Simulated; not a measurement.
# Charge state −2 of V_Al-H in Al2O3 (R-3c), part 2 of 2

How does the lattice of Al2O3 (R-3c) respond to V_Al-H at charge −2, and which states lie at the filling edge? The model is a cell of 80 host atoms with 1 Al taken out and 1 H put in.

Plane-wave PAW DFT, PBEsol; relaxation and single points of a defect supercell at fixed charge in a uniform background.

So far. Step 2 (Relaxation, PBEsol): Neighbours of the added atoms: H80: O48 1.00, O25 2.11, O19 2.21 Å.

### 3. Single point

Level of this step: plane-wave PAW DFT, PBEsol; single point of a charged defect supercell on the structure relaxed with PBEsol; PAW set soft_1.

The relaxed structure is kept and the sampling changed to a 2×2×2 shifted mesh. This run also reports how far each state near the gap is spread.

The sampling is now a 2×2×2 shifted mesh.

Contents of qm2.point/input.yaml:

```yaml
crystal:
  checkpoint: "../qm2.relax.run"
  host: checkpoint
total_charge: -2
basis:
  ecutwfc: 420
  xc_grid: 2
hamiltonian:
  xc: pbesol
  pseudopotentials: { kind: paw, paw: { folder: soft_1 }, xc_functional: pbe }
kpoints:
  mp_grid: { grid: [2, 2, 2], shift: [0.5, 0.5, 0.5] }
scf:
  occupations: { method: fermi_dirac, width: 0.01 }
  max_iter: 60
output:
  forces: true
  eigenvalues: true
  charged_corrections:
    epsilon: [3.29, 3.29, 3.26]
    static_epsilon: [9.66, 9.66, 11.75]
    defect_position: [0.426023, 0.426023, 0.426023]
  eigenstates: { localisation: true }
  populations: true
checkpoint:
  read: "../qm2.relax.run"
  write: "../qm2.point.run"
  compress: false
  write_wavefunctions: false
  write_every: 100000
```

Run with:

```console
$ dft run input.yaml --threads 4 --pin off --max-ram 7536MiB --backend cpu --events-out ev --progress --plain --runs-dir out
```

Numbers of over 12 decimals in the logs are rounded to 6 here.

Log:

```text
[...]
crystal.checkpoint: the structure is that of <dir>, a `relax` run, at its step 8: its result, under pbesol at a charge of -2 e; 80 atoms read, 0 with a starting moment; crystal.structure_sha256 for this input is
[...]
Crystal: 80 atoms, lattice volume = 684.717 Å³
Basis set: ecut = 420 eV, 13355 PW (Γ), exchange–correlation on 144×144×144 points (8 copies of the dense FFT grid, shifted against one another)
Bands: 272, of which v1, the nominal top of the filled ones, is band 192 counted from 1 (191 counted from 0)
Symmetry: 1 space group operations
[...]
k-points: 4 of 8 (time reversal used)
[...]
SCF iter   6: F=-43297.557312 eV  HF=-43297.557312 eV  |F-HF|=2.04e-9  |Δ(HF+E_count)|=   6.65e-8  Δρ=1.17e-6  dr2=7.55e-9  ethr=2.60e-11  ⟨swp⟩=3.0  Hψ=3563  notcnv=0
SCF 1 converged in 6 iterations: F = -43297.557312 eV  dr2 = 7.55e-9
[...]
SCF converged after 6 iterations
Free energy (F): -43297.557312 eV
[...]
Internal energy: -43297.557312 eV  (E = F + TS)
E sigma→0 (E₀):  -43297.557312 eV
Fermi energy:    10.754940 eV
[...]
--- Forces (eV/Å), atoms counted from 1 ---
  atom   1  Al     0.00020302    -0.00198116    -0.00086825
  atom   2  Al    -0.00105317    -0.00060250     0.00300739
  [... 14 atoms left out ...]
  atom  17  O     -0.00453314     0.00505485     0.00632532
  [... 1 atom left out ...]
  atom  19  O     -0.00448454     0.01227562    -0.01375914
  [... 4 atoms left out ...]
  atom  24  O      0.00242558    -0.00019460     0.00657475
  atom  25  O      0.01657547    -0.00498428    -0.01816568
  [... 6 atoms left out ...]
  atom  32  Al     0.00093691     0.00132276     0.00009839
  [... 13 atoms left out ...]
  atom  46  O     -0.00811142    -0.00181596     0.00600417
  [... 1 atom left out ...]
  atom  48  O      0.02455879    -0.00646037     0.00109605
  [... 13 atoms left out ...]
  atom  62  Al     0.00112762    -0.00071086     0.00125854
  [... 17 atoms left out ...]
  atom  80  H     -0.03354863    -0.00190994     0.00427815
  max |Σ_I F_I| component: 5.25e-6 eV/Å
[...]
F Makov-Payne    = n/a  (the rows are of the electrons' constant alone; dft place-levels tells what screens the charge)
[...]
--- Band table (eV) ---
[...]
[... further k-points left out ...]
--- Löwdin populations: 80 sites ---
  site symbol       q [e]
     0     Al      1.7651
     1     Al      1.7625
  [... 14 atoms left out ...]
    16      O      6.8291
  [... 1 atom left out ...]
    18      O      6.8343
  [... 4 atoms left out ...]
    23      O      6.8282
    24      O      6.8317
  [... 6 atoms left out ...]
    31     Al      1.7532
  [... 13 atoms left out ...]
    45      O      6.8329
  [... 1 atom left out ...]
    47      O      6.6637
  [... 13 atoms left out ...]
    61     Al      1.7569
  [... 17 atoms left out ...]
    79      H      0.5862
  spilling = 0.008096 (of n_electrons = 384.000000)
```

It took 59 s on 4 threads of Intel Xeon Platinum 8259CL at 2.50GHz (Skylake/Cascade Lake), shared host; peak memory 3.5 GiB; 3.5 min of CPU time.

Under PBEsol at a 2×2×2 shifted mesh the largest force component on this structure is 0.03 eV/Å.

From eigenstates.tsv, first k-point; energies on the run's zero. The participation number counts the atoms that a state is spread over, of 80; bands count from 0.

```
spin  band  energy (eV)  occupation  participation  largest share on  share
both   186        7.176        2.00           33.1               O19   0.07
both   187        7.377        2.00           10.1               O25   0.25
both   188        7.643        2.00            7.3               O17   0.30
both   189        7.684        2.00            6.9               O46   0.30
both   190        7.758        2.00            3.7               O24   0.50
both   191        7.873        2.00            7.4               O19   0.27
both   192       13.632        0.00           78.8               O57   0.02
both   193       15.103        0.00           78.2               H80   0.02
both   194       16.104        0.00           62.3               H80   0.04
both   195       16.241        0.00           46.1               H80   0.09
both   196       16.338        0.00           70.9              Al53   0.02
```

Under PBEsol at the first k-point of a 2×2×2 shifted mesh, the highest filled state is spread over 7 of 80 atoms, and the lowest empty one, 5.76 eV above it, is spread over 79 of 80 atoms.

Löwdin populations of the atoms near the centre, and their excess over far atoms of the same element, which can also hold differences between inequivalent host sites (the log counts sites from 0):

```
atom  distance from the centre (Å)  electrons  excess
 H80                          1.02      0.586       -
 O48                          1.87      6.664  -0.118
 O25                          1.96      6.832   0.050
 O19                          1.97      6.834   0.052
 O46                          2.11      6.833   0.051
 O17                          2.12      6.829   0.047
 O24                          2.12      6.828   0.046
 Al1                          2.45      1.765   0.003
```

From the caveats of place-levels on the PBEsol run of this state at a 2×2×2 shifted mesh, each cut to its opening words:

- charge −2: it parts from the run at its places by a charge that spreads by about 2.5 Å along one vector (1.4 Å or more is wide), by its potential at epsilon [3.29, 3.29, [...]
- charge −2: its displacements don't fall off away from the defect: farther atoms stand 0.017 Å off the host's places

### 4. Outcome

- charge: −2
- total moment: none, the run has no spin polarisation
- energy gained in the first finished relaxation of this state as set up: 4.77 eV, from the start as set up
- largest displacement from the places given at the start: 0.40 Å
- atoms nearest to the centre: H 1.02, O 1.87, O 1.96, O 1.97, O 2.11, O 2.12, O 2.12 Å
- highest filled state at the first k-point: spread over 7 of 80 atoms
- lowest empty state at the first k-point: 5.76 eV above it, spread over 79 of 80 atoms

In words: At charge −2 the cell relaxes by 4.77 eV from its start (a figure that depends in part on that start) in its first finished relaxation; after the last one (PBEsol) atoms stand up to 0.40 Å from the places given at the start; at the first k-point the highest filled state is spread over 7 of 80 atoms and the lowest empty one lies 5.76 eV above it. place-levels (PBEsol) holds charge −2 at 0 μB (lowest) and 2 μB (6.37 eV over the lowest), and puts (−1/−2) at 1.17 eV above the valence top, with a gap of 6.04 eV. The energy fell by 4.766 eV from the randomly displaced start; against the sites as typed, H80 ends farthest off, by 0.40 Å, once the mean shift is taken out. Against a neutral run at the same places, place-levels reads the difference in charge as wide (2.51 Å where it is widest against the cell, wide from 1.36 Å); the carrier so read can be that of either run. What this leaves open: PBEsol makes the gap too small and tends to spread out bound carriers.

[Logs are printed without paths, hosts, clocks, repeated set-up lines and the standing remarks that a program may print on its own settings, such as how far it seeks lower states.]

[Hosts, paths, dates, database ids (printed as entryN), source tags and the programs' standing remarks are cut or masked in the printed files.]

[A defect's name tells the site on which it was built; relaxed atoms can leave that site.]

[For some hosts the program warned that the k-mesh of the response run may be too coarse for force constants and the static dielectric constant; such warnings are not shown here.]
